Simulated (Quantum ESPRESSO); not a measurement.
**BP (F-43m): phonons against volume**

Wanted: mode Grüneisen parameters of BP and a free-energy fit over volumes.

Measurements to reproduce:
- volume expansion coefficient 9.6 1e-6/K near room temperature (given in “Thermal expansion coefficients of high thermal conducting BAs and BP materials (three times its linear coefficient)”, 2019, arxiv:1906.04101)

Calculated with Quantum ESPRESSO 7.5; DFT PBE, scalar-relativistic, plane waves, GBRV ultrasoft pseudopotentials.

## 1. The starting structure

It takes space group F-43m (No. 216, cubic). Conventional cell: a = 4.538 Å, b = 4.538 Å, c = 4.538 Å, α = 90.00°, β = 90.00°, γ = 90.00°. Nearest to B lie 4 P at 1.97 Å. P has 4 B at 1.97 Å nearest. Farther neighbours are not listed.

## 2. A first coarse run

A cheap single point shows whether the cell is a metal or an insulator and how far it is from rest; that sets the k-mesh and the occupations of what follows.

Input file probe.in:

```
 &control
    calculation='scf',
    prefix='x',
    outdir='./tmp',
    pseudo_dir='./pseudo',
    tprnfor=.true.,
    tstress=.true.,
    verbosity='high',
 /
 &system
    ibrav=0,
    nat=2,
    ntyp=2,
    ecutwfc=40.0,
    ecutrho=240.0,
    occupations='smearing',
    smearing='gaussian',
    degauss=0.01,
 /
 &electrons
    conv_thr=1.0d-07,
    mixing_beta=0.7,
    electron_maxstep=100,
 /
ATOMIC_SPECIES
 B      10.8100  B.upf
 P      30.9738  P.upf
CELL_PARAMETERS angstrom
     0.000000000    2.269000000    2.269000000
     2.269000000    0.000000000    2.269000000
     2.269000000    2.269000000    0.000000000
ATOMIC_POSITIONS crystal
 B      0.000000000   0.000000000   0.000000000
 P      0.250000000   0.250000000   0.250000000
K_POINTS automatic
 6 6 6 0 0 0
```

Started as:

```sh
> OMP_NUM_THREADS=1 mpirun -n 8 pw.x -nk 8 -in probe.in > probe.out
```

The program printed:

```text
Program PWSCF v.7.5

     This program is part of the open-source Quantum ESPRESSO suite
     for quantum simulation of materials; please cite
         "P. Giannozzi et al., J. Phys.:Condens. Matter 21 395502 (2009);
         "P. Giannozzi et al., J. Phys.:Condens. Matter 29 465901 (2017);
         "P. Giannozzi et al., J. Chem. Phys. 152 154105 (2020);
     in publications or presentations arising from this work. More details at

     Message from routine setup:
     using ibrav=0 with symmetry is DISCOURAGED, use correct ibrav instead

     G-vector sticks info
     --------------------
     sticks:   dense  smooth     PW     G-vecs:    dense   smooth      PW
     Sum         595     409    127                 9841     5329     965

     Using Slab Decomposition

     bravais-lattice index     =            0
     lattice parameter (alat)  =       6.0638  a.u.
     unit-cell volume          =     157.6631 (a.u.)^3
     number of atoms/cell      =            2
     number of atomic types    =            2
     number of electrons       =         8.00
     number of Kohn-Sham states=            8
     kinetic-energy cutoff     =      40.0000  Ry
     charge density cutoff     =     240.0000  Ry
     scf convergence threshold =      1.0E-07
     mixing beta               =       0.7000
     number of iterations used =            8  plain     mixing
     Exchange-correlation=  SLA  PW   PBX  PBC
                           (   1   4   3   4   0   0   0)

     celldm(1)=   6.063849  celldm(2)=   0.000000  celldm(3)=   0.000000
     celldm(4)=   0.000000  celldm(5)=   0.000000  celldm(6)=   0.000000

     crystal axes: (cart. coord. in units of alat)
               a(1) = (   0.000000   0.707107   0.707107 )
               a(2) = (   0.707107   0.000000   0.707107 )
               a(3) = (   0.707107   0.707107   0.000000 )

     reciprocal axes: (cart. coord. in units 2 pi/alat)
               b(1) = ( -0.707107  0.707107  0.707107 )
               b(2) = (  0.707107 -0.707107  0.707107 )
               b(3) = (  0.707107  0.707107 -0.707107 )

     PseudoPot. # 1 for B  read from file:
     ./pseudo/B.upf
     Pseudo is Ultrasoft + core correction, Zval =  3.0
     Using radial grid of  781 points,  4 beta functions with:
                l(1) =   0
                l(2) =   0
                l(3) =   1
                l(4) =   1
     Q(r) pseudized with  8 coefficients,  rinner =    1.100   1.100   1.100

     PseudoPot. # 2 for P  read from file:
     ./pseudo/P.upf
     Pseudo is Ultrasoft + core correction, Zval =  5.0
     Using radial grid of  903 points,  6 beta functions with:
                l(1) =   0
                l(2) =   0
                l(3) =   1
                l(4) =   1
                l(5) =   2
                l(6) =   2
     Q(r) pseudized with  8 coefficients,  rinner =    1.300   1.300   1.300
                                                       1.300   1.300

     atomic species   valence    mass     pseudopotential
     B                 3.00    10.81000     B ( 1.00)
     P                 5.00    30.97380     P ( 1.00)

     24 Sym. Ops. (no inversion) found

                                    s                        frac. trans.

      isym =  1     identity

 cryst.   s( 1) = (     1          0          0      )
                  (     0          1          0      )
                  (     0          0          1      )

 cart.    s( 1) = (  1.0000000 -0.0000000  0.0000000 )
                  ( -0.0000000  1.0000000  0.0000000 )
                  ( -0.0000000  0.0000000  1.0000000 )

      isym =  2     180 deg rotation - cart. axis [0,0,1]

 cryst.   s( 2) = (     0          1         -1      )
                  (     1          0         -1      )
                  (     0          0         -1      )

 cart.    s( 2) = ( -1.0000000  0.0000000  0.0000000 )
                  (  0.0000000 -1.0000000  0.0000000 )
                  (  0.0000000 -0.0000000  1.0000000 )

      isym =  3     180 deg rotation - cart. axis [0,1,0]

 cryst.   s( 3) = (     0         -1          1      )
                  (     0         -1          0      )
                  (     1         -1          0      )

 cart.    s( 3) = ( -1.0000000 -0.0000000 -0.0000000 )
                  (  0.0000000  1.0000000 -0.0000000 )
                  (  0.0000000  0.0000000 -1.0000000 )

      isym =  4     180 deg rotation - cart. axis [1,0,0]

 cryst.   s( 4) = (    -1          0          0      )
                  (    -1          0          1      )
                  (    -1          1          0      )

 cart.    s( 4) = (  1.0000000  0.0000000 -0.0000000 )
                  ( -0.0000000 -1.0000000 -0.0000000 )
                  ( -0.0000000 -0.0000000 -1.0000000 )

      isym =  5     120 deg rotation - cart. axis [-1,-1,-1]

 cryst.   s( 5) = (     0          0          1      )
[...]
cart.    s( 5) = (  0.0000000  1.0000000 -0.0000000 )
[...]
isym =  6     120 deg rotation - cart. axis [-1,1,1]

 cryst.   s( 6) = (     1         -1          0      )
[...]
cart.    s( 6) = ( -0.0000000 -1.0000000 -0.0000000 )
[...]
isym =  7     120 deg rotation - cart. axis [1,1,-1]

 cryst.   s( 7) = (    -1          1          0      )
[...]
cart.    s( 7) = ( -0.0000000  1.0000000  0.0000000 )
[...]
isym =  8     120 deg rotation - cart. axis [1,-1,1]

 cryst.   s( 8) = (     0          0         -1      )
[...]
cart.    s( 8) = (  0.0000000 -1.0000000  0.0000000 )
[...]
isym =  9     120 deg rotation - cart. axis [1,1,1]

 cryst.   s( 9) = (     0          1          0      )
[...]
cart.    s( 9) = ( -0.0000000  0.0000000  1.0000000 )
[...]
isym = 10     120 deg rotation - cart. axis [-1,1,-1]

 cryst.   s(10) = (    -1          0          1      )
[...]
cart.    s(10) = (  0.0000000 -0.0000000  1.0000000 )
[...]
isym = 11     120 deg rotation - cart. axis [1,-1,-1]

 cryst.   s(11) = (     1          0         -1      )
[...]
cart.    s(11) = (  0.0000000  0.0000000 -1.0000000 )
[...]
isym = 12     120 deg rotation - cart. axis [-1,-1,1]

 cryst.   s(12) = (     0         -1          0      )
[...]
cart.    s(12) = ( -0.0000000 -0.0000000 -1.0000000 )
[...]
isym = 13     inv. 180 deg rotation - cart. axis [1,1,0]

[...]
occupation numbers
     1.0000   1.0000   1.0000   1.0000   0.0000   0.0000   0.0000   0.0000

          k = 0.1179 0.1179-0.1179 (   661 PWs)   bands (ev):

    -5.7357   6.3882   8.5566   8.5566  13.2447  13.5296  13.5296  17.8937

     occupation numbers
     1.0000   1.0000   1.0000   1.0000   0.0000   0.0000   0.0000   0.0000

          k = 0.2357 0.2357-0.2357 (   658 PWs)   bands (ev):

    -4.3191   2.4949   7.7537   7.7537  13.1235  14.0789  14.0789  19.3351

     occupation numbers
     1.0000   1.0000   1.0000   1.0000   0.0000   0.0000   0.0000   0.0000

          k =-0.3536-0.3536 0.3536 (   652 PWs)   bands (ev):

    -2.9103   0.1927   7.4643   7.4643  13.0071  13.9335  13.9335  19.3548

     occupation numbers
     1.0000   1.0000   1.0000   1.0000   0.0000   0.0000   0.0000   0.0000

          k = 0.2357 0.0000-0.0000 (   673 PWs)   bands (ev):

    -5.5687   7.2870   7.4908   7.4908  11.6680  15.0786  15.0786  16.1196

     occupation numbers
     1.0000   1.0000   1.0000   1.0000   0.0000   0.0000   0.0000   0.0000

          k = 0.3536 0.1179-0.1179 (   675 PWs)   bands (ev):

    -4.4456   3.9084   6.6938   6.6971  12.1691  15.4323  15.8413  16.1535

     occupation numbers
     1.0000   1.0000   1.0000   1.0000   0.0000   0.0000   0.0000   0.0000

          k =-0.2357-0.4714 0.4714 (   678 PWs)   bands (ev):

    -2.7582   0.8881   5.6418   6.6454  12.5177  15.5775  15.6664  18.1554

     occupation numbers
     1.0000   1.0000   1.0000   1.0000   0.0000   0.0000   0.0000   0.0000

          k =-0.1179-0.3536 0.3536 (   672 PWs)   bands (ev):

    -3.3078   1.7304   5.1940   7.3290  13.1719  15.0277  15.5188  19.0865

     occupation numbers
     1.0000   1.0000   1.0000   1.0000   0.0000   0.0000   0.0000   0.0000

          k = 0.0000-0.2357 0.2357 (   662 PWs)   bands (ev):

[...]
occupation numbers
[...]
k = 0.4714 0.0000-0.0000 (   680 PWs)   bands (ev):

[...]
occupation numbers
[...]
k =-0.1179-0.5893 0.5893 (   674 PWs)   bands (ev):

[...]
occupation numbers
[...]
k =-0.0000-0.4714 0.4714 (   680 PWs)   bands (ev):

[...]
occupation numbers
[...]
k =-0.7071 0.0000 0.0000 (   692 PWs)   bands (ev):

    -1.3826   0.6470   5.1079   5.1079  10.5653  10.8843  21.3053  21.3053

     occupation numbers
     1.0000   1.0000   1.0000   1.0000   0.0000   0.0000   0.0000   0.0000

          k =-0.2357-0.4714 0.7071 (   670 PWs)   bands (ev):

    -3.0969   2.7003   4.2196   5.9601  13.2291  14.7586  15.6923  18.7156

     occupation numbers
     1.0000   1.0000   1.0000   1.0000   0.0000   0.0000   0.0000   0.0000

          k =-0.1179-0.3536 0.5893 (   682 PWs)   bands (ev):

    -1.7956   1.1118   3.7247   5.2492  13.7315  14.9273  17.8204  18.3723

     occupation numbers
     1.0000   1.0000   1.0000   1.0000   0.0000   0.0000   0.0000   0.0000

          k =-0.7071 0.2357 0.0000 (   682 PWs)   bands (ev):

    -1.1837   1.0072   3.9241   4.0476  13.0558  13.6704  18.3291  18.9895

     occupation numbers
     1.0000   1.0000   1.0000   1.0000   0.0000   0.0000   0.0000   0.0000

     the Fermi energy is     9.9001 ev

!    total energy              =     -21.97220260 Ry
     estimated scf accuracy    <       0.00000001 Ry
     smearing contrib. (-TS)   =      -0.00000000 Ry
     internal energy E=F+TS    =     -21.97220260 Ry

     The total energy is F=E-TS. E is the sum of the following terms:
     one-electron contribution =       6.73553496 Ry
     hartree contribution      =       1.27048193 Ry
     xc contribution           =      -8.99497994 Ry
     ewald contribution        =     -20.98323955 Ry

     convergence has been achieved in   6 iterations

     Forces acting on atoms (cartesian axes, Ry/au):

     atom    1 type  1   force =     0.00000000    0.00000000    0.00000000
     atom    2 type  2   force =     0.00000000    0.00000000    0.00000000
     The non-local contrib.  to forces
     atom    1 type  1   force =     0.00000000    0.00000000    0.00000000
     atom    2 type  2   force =     0.00000000    0.00000000    0.00000000
     The ionic contribution  to forces
     atom    1 type  1   force =    -0.00000000    0.00000000    0.00000000
     atom    2 type  2   force =    -0.00000000    0.00000000   -0.00000000
     The local contribution  to forces
     atom    1 type  1   force =    -0.00000000   -0.00000000    0.00000000
     atom    2 type  2   force =     0.00000000    0.00000000    0.00000000
     The core correction contribution to forces
     atom    1 type  1   force =     0.00000000    0.00000000   -0.00000000
     atom    2 type  2   force =    -0.00000000   -0.00000000    0.00000000
     The Hubbard contrib.    to forces
     atom    1 type  1   force =     0.00000000    0.00000000    0.00000000
     atom    2 type  2   force =     0.00000000    0.00000000    0.00000000
     The SCF correction term to forces
     atom    1 type  1   force =    -0.00000000    0.00000000    0.00000000
     atom    2 type  2   force =     0.00000000   -0.00000000   -0.00000000

     Total force =     0.000000     Total SCF correction =     0.000000

     Computing stress (Cartesian axis) and pressure

          total   stress  (Ry/bohr**3)                   (kbar)     P=       10.53
   0.00007161  -0.00000000   0.00000000           10.53       -0.00        0.00
  -0.00000000   0.00007161   0.00000000           -0.00       10.53        0.00
   0.00000000   0.00000000   0.00007161            0.00        0.00       10.53

     kinetic stress (kbar)   5521.15     -0.00     -0.00
                               -0.00   5521.15     -0.00
                               -0.00     -0.00   5521.15

     local   stress (kbar)   -725.57     -0.00      0.00
                               -0.00   -725.57      0.00
                                0.00      0.00   -725.57

     nonloc. stress (kbar)   3245.85     -0.00     -0.00
                               -0.00   3245.85     -0.00
                               -0.00     -0.00   3245.85

     hartree stress (kbar)    395.13      0.00     -0.00
                                0.00    395.13     -0.00
                               -0.00     -0.00    395.13

     exc-cor stress (kbar)   1138.61     -0.00      0.00
                               -0.00   1138.61      0.00
                                0.00      0.00   1138.61

     corecor stress (kbar)  -3038.62      0.00      0.00
                                0.00  -3038.62     -0.00
                                0.00     -0.00  -3038.62

     ewald   stress (kbar)  -6526.03      0.00      0.00
                                0.00  -6526.03      0.00
                                0.00      0.00  -6526.03

     hubbard stress (kbar)      0.00      0.00      0.00
                                0.00      0.00      0.00
                                0.00      0.00      0.00

     DFT-D   stress (kbar)      0.00      0.00      0.00
[...]
XDM     stress (kbar)      0.00      0.00      0.00
[...]
dft-nl  stress (kbar)      0.00      0.00      0.00
                                0.00      0.00      0.00
                                0.00      0.00      0.00

     TS-vdW  stress (kbar)      0.00      0.00      0.00
                                0.00      0.00      0.00
                                0.00      0.00      0.00

     MDB     stress (kbar)      0.00      0.00      0.00
                                0.00      0.00      0.00
                                0.00      0.00      0.00

     3D-RISM stress (kbar)      0.00      0.00      0.00
                                0.00      0.00      0.00
                                0.00      0.00      0.00

     Writing all to output data dir ./tmp/x.save/ :
     XML data file, charge density, pseudopotentials, collected wavefunctions

   JOB DONE.
```

Run time: 1.2 s. Hardware: 8 MPI ranks of Arm Neoverse V1, shared host.

A gap read on the k-mesh alone can miss the band edges.

This step gave:

```yaml
volume_per_atom: 11.68 Å³
pressure: 1.053 GPa
gap_on_the_k_mesh: 1.345 eV
```

The start is under 1.1 GPa at this level and looks like an insulator or semiconductor on this mesh.

(Part 1 of 9 ends here.)

[Logs are printed without paths, hosts, clocks, repeated set-up lines and the standing remarks that a program may print on its own settings, such as how far it seeks lower states.]

[Hosts, paths, dates, database ids (printed as entryN), source tags and the programs' standing remarks are cut or masked in the printed files.]

[A step with changed settings may run another functional than the one named; its input shows which.]

[Of the runs on displaced cells, only some may be shown.]
